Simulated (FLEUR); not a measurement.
## LuTiGe: which magnetic order is lowest

Wanted: the moments of LuTiGe and the energy of each order that was tried.

Main program and level: FLEUR MaX-R8.1; PBE; all-electron FLAPW, Dirac cores, scalar-relativistic bands.

### 1. The starting structure

Symmetry: P4/nmm, No. 129, tetragonal system. The conventional cell has a = 3.985 Å, b = 3.985 Å, c = 7.518 Å, α = 90.00°, β = 90.00°, γ = 90.00°. Lu has 5 Ge at 2.91 to 3.02 Å nearest. Nearest to Ti lie 4 Ge at 2.75 Å and 4 Ti at 2.82 Å. Ge has 4 Ti at 2.75 Å and 5 Lu at 2.91 to 3.02 Å nearest. Farther neighbours are not listed.

As a file:

```
Lu Ti Ge
1.0
     3.98496    0.00000    0.00000
     0.00000    3.98496    0.00000
     0.00000    0.00000    7.51818
Lu Ti Ge
2 2 2
Direct
  0.00000 0.50000 0.34693
  0.50000 0.00000 0.65307
  0.50000 0.50000 0.00000
  0.00000 0.00000 0.00000
  0.50000 0.00000 0.25176
  0.00000 0.50000 0.74824
```

The cell comes from a database of computed structures and need not be the stable phase.

### 2. Order 1, typed as ferro ++

The parallel start comes first: it shows whether parallel moments hold.

inpgen writes inp.xml from crystal.txt; cutoffs, mixing, functional, smearing and local orbitals are then set in the file. The k list default-1 (kpts.xml, not shown) is a Γ-centred 8×8×4 mesh; where the ranks do not divide the number of points, some are split in two of half the weight.

Contents of inp.xml:

```
<?xml version="1.0" encoding="UTF-8" standalone="no"?>
<fleurInput fleurInputVersion="0.39">
   <comment>
      LuTiGe
   </comment>
   <calculationSetup>
      <cutoffs Kmax="3.6" Gmax="10.8" GmaxXC="10.8" numbands="0"/>
      <scfLoop itmax="90" minDistance="0.00002" maxIterBroyd="15" imix="Anderson" alpha="0.05" precondParam="0.0" spinf="2.0" sdNocoIR="T"/>
      <coreElectrons ctail="T" frcor="F" kcrel="0" coretail_lmax="0"/>
      <xcFunctional name="pbe" relativisticCorrections="F"/>
      <magnetism jspins="2"/>
      <soc l_soc="F" theta="0.0" phi="0.0" spav="F"/>
      <expertModes spex="0" secvar="F"/>
      <geometryOptimization l_f="F" forcealpha="1.0" forcemix="BFGS" epsdisp="0.00001" epsforce="0.00001"/>
      <ldaU l_linMix="F" mixParam="0.05" spinf="1.0"/>
   </calculationSetup>
   <cell>
      <bzIntegration valenceElectrons="102.0" mode="hist" fermiSmearingEnergy="0.00110248">
         <kPointListSelection listName="default-1"/>
         <xi:include xmlns:xi="http://www.w3.org/2001/XInclude" href="kpts.xml"> </xi:include>
      </bzIntegration>
      <xi:include xmlns:xi="http://www.w3.org/2001/XInclude" href="sym.xml"> </xi:include>
      <bulkLattice scale="1.0">
         <bravaisMatrix>
            <row-1>    7.5304907559144958     0.0000000000000000     0.0000000000000000</row-1>
            <row-2>    0.0000000000000000     7.5304907559144958     0.0000000000000000</row-2>
            <row-3>    0.0000000000000000     0.0000000000000000    14.2073010609589225</row-3>
         </bravaisMatrix>
      </bulkLattice>
   </cell>
   <atomSpecies>
      <species name="Lutetium (Lu)" element="Lu" atomicNumber="71">
         <mtSphere radius="2.8" gridPoints="925" logIncrement="0.014"/>
         <atomicCutoffs lmax="10" lnonsphr="8"/>
         <electronConfig flipSpins="F">
            <coreConfig>(1s1/2) (2s1/2) (2p1/2) (2p3/2) (3s1/2) (3p1/2) (3p3/2) (4s1/2) (3d3/2) (3d5/2) (4p1/2) (4p3/2) (4d3/2) (4d5/2)</coreConfig>
            <valenceConfig>(5s1/2) (5p1/2) (5p3/2) (6s1/2) (4f5/2) (4f7/2) (5d3/2) (5d5/2)</valenceConfig>
            <stateOccupation state="(5d3/2)" spinUp="0.200000" spinDown="0.200000"/>
            <stateOccupation state="(5d5/2)" spinUp="0.300000" spinDown="0.300000"/>
         </electronConfig>
         <energyParameters s="6" p="6" d="5" f="4"/>
         <lo type="SCLO" l="0" n="5" eDeriv="0"/>
         <lo type="SCLO" l="1" n="5" eDeriv="0"/>
      </species>
      <species name="Titanium (1.002" element="Ti" atomicNumber="22">
         <mtSphere radius="2.53" gridPoints="837" logIncrement="0.014"/>
         <atomicCutoffs lmax="10" lnonsphr="8"/>
         <electronConfig flipSpins="F">
            <coreConfig>(1s1/2) (2s1/2) (2p1/2) (2p3/2)</coreConfig>
            <valenceConfig>(3s1/2) (3p1/2) (3p3/2) (4s1/2) (3d3/2) (3d5/2)</valenceConfig>
            <stateOccupation state="(3d3/2)" spinUp="0.4" spinDown="0.4"/>
            <stateOccupation state="(3d5/2)" spinUp="1.101" spinDown="0.099"/>
         </electronConfig>
         <energyParameters s="4" p="4" d="3" f="4"/>
         <lo type="SCLO" l="0" n="3" eDeriv="0"/>
         <lo type="SCLO" l="1" n="3" eDeriv="0"/>
      </species>
      <species name="Germanium (Ge)" element="Ge" atomicNumber="32">
         <mtSphere radius="2.53" gridPoints="837" logIncrement="0.015"/>
         <atomicCutoffs lmax="10" lnonsphr="8"/>
         <electronConfig flipSpins="F">
            <coreConfig>(1s1/2) (2s1/2) (2p1/2) (2p3/2) (3s1/2) (3p1/2) (3p3/2)</coreConfig>
            <valenceConfig>(4s1/2) (3d3/2) (3d5/2) (4p1/2) (4p3/2)</valenceConfig>
            <stateOccupation state="(4p1/2)" spinUp="0.333333" spinDown="0.333333"/>
            <stateOccupation state="(4p3/2)" spinUp="0.666667" spinDown="0.666667"/>
         </electronConfig>
         <energyParameters s="4" p="4" d="3" f="4"/>
      </species>
   </atomSpecies>
   <atomGroups>
      <atomGroup species="Lutetium (Lu)">
         <relPos label="                   1">-1.000/4.000 1.000/4.000 .3469308000</relPos>
         <relPos label="                   2">1.000/4.000 -1.000/4.000 -.3469308000</relPos>
         <force calculate="T" relaxXYZ="TTT"/>
      </atomGroup>
      <atomGroup species="Titanium (1.002">
         <relPos label="                   3">1.000/4.000 1.000/4.000 .0000000000</relPos>
         <relPos label="                   4">-1.000/4.000 -1.000/4.000 .0000000000</relPos>
         <force calculate="T" relaxXYZ="TTT"/>
      </atomGroup>
      <atomGroup species="Germanium (Ge)">
         <relPos label="                   5">1.000/4.000 -1.000/4.000 .2517627900</relPos>
         <relPos label="                   6">-1.000/4.000 1.000/4.000 -.2517627900</relPos>
         <force calculate="T" relaxXYZ="TTT"/>
      </atomGroup>
   </atomGroups>
   <output dos="F" band="F" slice="F">
      <bandDOS minEnergy="-.5*Htr" maxEnergy="0.5*Htr" sigma="0.015" storeEVData="T"/>
      <plotting iplot="0" polar="F">
         <plot TwoD="T" vec1="  1.0  0.0  0.0" vec2="  0.0  1.0  0.0" vec3="  0.0  0.0  1.0" zero="  0.0  0.0  0.0" file="plot"/>
      </plotting>
      <moessbauerParams electricFieldGradient="F" isomerShift="F" coreHyperfine="F" valenceHyperfine="F"/>
   </output>
</fleurInput>
```

Contents of crystal.txt:

```
LuTiGe
&input film=F cartesian=F /
3.98496409500  0.00000000000  0.00000000000
0.00000000000  3.98496409500  0.00000000000
0.00000000000  0.00000000000  7.51817995000
1.8897261246
1.0 1.0 1.0

6
71 0.00000000000  0.50000000000  0.34693080000
71 0.50000000000  0.00000000000  0.65306920000
22 0.50000000000  0.50000000000  0.00000000000 : 1.002
22 0.00000000000  0.00000000000  0.00000000000 : 1.002
32 0.50000000000  0.00000000000  0.25176279000
32 0.00000000000  0.50000000000  0.74823721000

&kpt div1=8 div2=8 div3=4 gamma=T /
```

Started as:

```bash
$ OMP_NUM_THREADS=1 inpgen -f crystal.txt > inpgen.log  # inp.xml is then edited as shown
$ OMP_NUM_THREADS=1 mpirun -n 4 fleur_MPI > fleur.log
```

Output:

```text
Welcome to FLEUR        (www.flapw.de)
      MaX-Release 8.1          (www.max-centre.eu)

 ========== k-point set info ==========
 Selected k-point list: default-1
 k-point list type: mesh
 0 x 0 x 0
 Number of k points: 48

 ------------Calculation Setup---------------------------
 Number of MPI-tasks      :            4
 Number of PE/node        :            4
 Number of OMP-threads    :            1
 k-points in parallel     :            4
 pe's per k-point         :            1
 No of k-point loops      :           12
 Eigenvalue solver        :       lapack
 Number of basis functions:          692
 Approximate size of matrices (H+S) per k-point:         0.007 GB
 --------------------------------------------------------
 Iteration:     1   Distance:      11.41192700 me/bohr^3
 Iteration:     2   Distance:       7.68067472 me/bohr^3
 Iteration:     3   Distance:       6.32322277 me/bohr^3
 Iteration:     4   Distance:       5.44937740 me/bohr^3
 Iteration:     5   Distance:       3.40701864 me/bohr^3
 Iteration:     6   Distance:       2.52612813 me/bohr^3
 Iteration:     7   Distance:       1.67008618 me/bohr^3
 Iteration:     8   Distance:       1.32431305 me/bohr^3
 Iteration:     9   Distance:       0.78967358 me/bohr^3
 Iteration:    10   Distance:       0.64395654 me/bohr^3
[... 20 iterations left out ...]
 Iteration:    31   Distance:       0.00075148 me/bohr^3
 Iteration:    32   Distance:       0.00063798 me/bohr^3
 Iteration:    33   Distance:       0.00052731 me/bohr^3
 Iteration:    34   Distance:       0.00038360 me/bohr^3
 Iteration:    35   Distance:       0.00024346 me/bohr^3
 Iteration:    36   Distance:       0.00025367 me/bohr^3
 Iteration:    37   Distance:       0.00009328 me/bohr^3
 Iteration:    38   Distance:       0.00003340 me/bohr^3
 Iteration:    39   Distance:       0.00002586 me/bohr^3
 Iteration:    40   Distance:       0.00001417 me/bohr^3

 ********************************************************************
 Run finished successfully
 Stop message:
   all done
 ********************************************************************

--- out.xml (last complete iteration) ---
<iteration numberForCurrentRun="   40" overallNumber="   40">
         [... left out ...]
         <bandgap value="0.0000000000" units="eV"/>
         <sumValenceSingleParticleEnergies value="-36.0430191831" units="Htr"/>
         <FermiEnergy value="0.3125679620" units="Htr"/>
         <valenceDensity>
            <mtCharges spin="1">
               <mtCharge atomType="1" total="11.6170270" s="1.1416270" p="3.0847901" d="0.4034496" f="6.9844812"/>
               <mtCharge atomType="2" total="5.4503806" s="1.1401836" p="3.1327216" d="1.1657722" f="0.0097204"/>
               <mtCharge atomType="3" total="6.5555644" s="0.6394545" p="0.9012944" d="5.0053713" f="0.0074731"/>
            </mtCharges>
            <mtCharges spin="2">
               <mtCharge atomType="1" total="11.6730434" s="1.1430919" p="3.0892147" d="0.4546694" f="6.9835287"/>
               <mtCharge atomType="2" total="5.2038809" s="1.1349509" p="3.1236629" d="0.9341748" f="0.0093726"/>
               <mtCharge atomType="3" total="6.5528282" s="0.6396486" p="0.8986978" d="5.0056700" f="0.0070268"/>
            </mtCharges>
            <spinDependentCharge spin="1" total="51.1769245" interstitial="3.9309804" mtSpheres="47.2459441"/>
            <spinDependentCharge spin="2" total="50.8230755" interstitial="3.9635705" mtSpheres="46.8595050"/>
            <totalCharge value="102.0000000000"/>
         </valenceDensity>
         [... left out ...]
         <allElectronCharges>
            <spinDependentCharge spin="1" total="125.1769245" interstitial="3.9311383" mtSpheres="121.2457861"/>
            <spinDependentCharge spin="2" total="124.8230755" interstitial="3.9637285" mtSpheres="120.8593470"/>
            <totalCharge value="249.9999999793"/>
         </allElectronCharges>
         <magneticMomentsInMTSpheres units="muBohr">
            <globalMagMoment atomType="1" vec="0.00000   0.00000  -0.05602"/>
            <localMagMoment atomType="1" vec="0.00000   0.00000  -0.05602"/>
            <globalMagMoment atomType="2" vec="0.00000   0.00000   0.24650"/>
            <localMagMoment atomType="2" vec="0.00000   0.00000   0.24650"/>
            <globalMagMoment atomType="3" vec="0.00000   0.00000   0.00274"/>
            <localMagMoment atomType="3" vec="0.00000   0.00000   0.00274"/>
         </magneticMomentsInMTSpheres>
         <moessbauerParams unitsHFF="kG" unitsIS="e/bohr^3" unitsEFG="Htr/bohr^2">
         </moessbauerParams>
         <totalEnergy value="   -35068.2611826448" units="Htr">
            <sumOfEigenvalues value="   -21227.5361263799">
               <coreElectrons value="-21191.4931071968"/>
               <valenceElectrons value="-36.0430191831"/>
            </sumOfEigenvalues>
            <densityCoulombPotentialIntegral value="-58642.9423981176"/>
            <densityEffectivePotentialIntegral value="-59750.7944137018"/>
            <chargeDenXCDenIntegral value="-848.6411259235"/>
            <FockExchangeEnergyValence value="0.0000000000"/>
            <FockExchangeEnergyCore value="0.0000000000"/>
            <atomTypeDependentContributions atomType="1">
               <electronNucleiInteractionDifferentMTs value="36234.4503298990"/>
               <MadelungTerm value="-62.9845884314"/>
            </atomTypeDependentContributions>
            <atomTypeDependentContributions atomType="2">
               <electronNucleiInteractionDifferentMTs value="2024.3373686536"/>
               <MadelungTerm value="-17.7727637384"/>
            </atomTypeDependentContributions>
            <atomTypeDependentContributions atomType="3">
               <electronNucleiInteractionDifferentMTs value="5061.0083710760"/>
               <MadelungTerm value="-20.8537231858"/>
            </atomTypeDependentContributions>
            <tkbTimesEntropy value="0.0004510948"/>
            <freeEnergy value="-35068.2616337396"/>
            <extrapolationTo0K value="-35068.2614081922"/>
         </totalEnergy>
         <densityConvergence units="me/bohr^3">
            <chargeDensity spin="1" distance="0.0000104879"/>
            <chargeDensity spin="2" distance="0.0000081278"/>
            <overallChargeDensity distance="0.0000122978"/>
            <spinDensity distance="0.0000141732"/>
         </densityConvergence>
      </iteration>
```

It took 4.6 min on 4 MPI ranks of Intel Xeon Platinum 8259CL at 2.50GHz (Skylake/Cascade Lake), shared host; peak memory 0.44 GiB; 18 min of CPU time.

Spin moment in the muffin-tin sphere by atom:

```
atom  spin moment in the muffin-tin sphere (μB)
 Lu1                                     -0.056
 Lu2                                     -0.056
 Ti3                                      0.246
 Ti4                                      0.246
 Ge5                                      0.003
 Ge6                                      0.003
```

This step gave:

```
free energy                                                       : -954256.0123 eV
program's band gap on this mesh (in a metal only a level spacing) : 0 eV
magnetization                                                     : 0.3538 μB
final state                                                       : ferromagnetic, with opposed induced moments
```

After 40 cycles the largest moment stands at 0.246 μB.

(Part 1 of 3 ends here.)

[Logs and program files are shortened in this print: banners, set-up blocks, solver, clock and traceback lines can be left out without a mark of their own.]

[Logs are printed without paths, hosts, clocks, repeated set-up lines and the standing remarks that a program may print on its own settings, such as how far it seeks lower states.]

[Hosts, paths, dates, database ids (printed as entryN), source tags and the programs' standing remarks are cut or masked in the printed files.]

[Where a cell is said to come from a database of computed structures, the database is the Materials Project.]
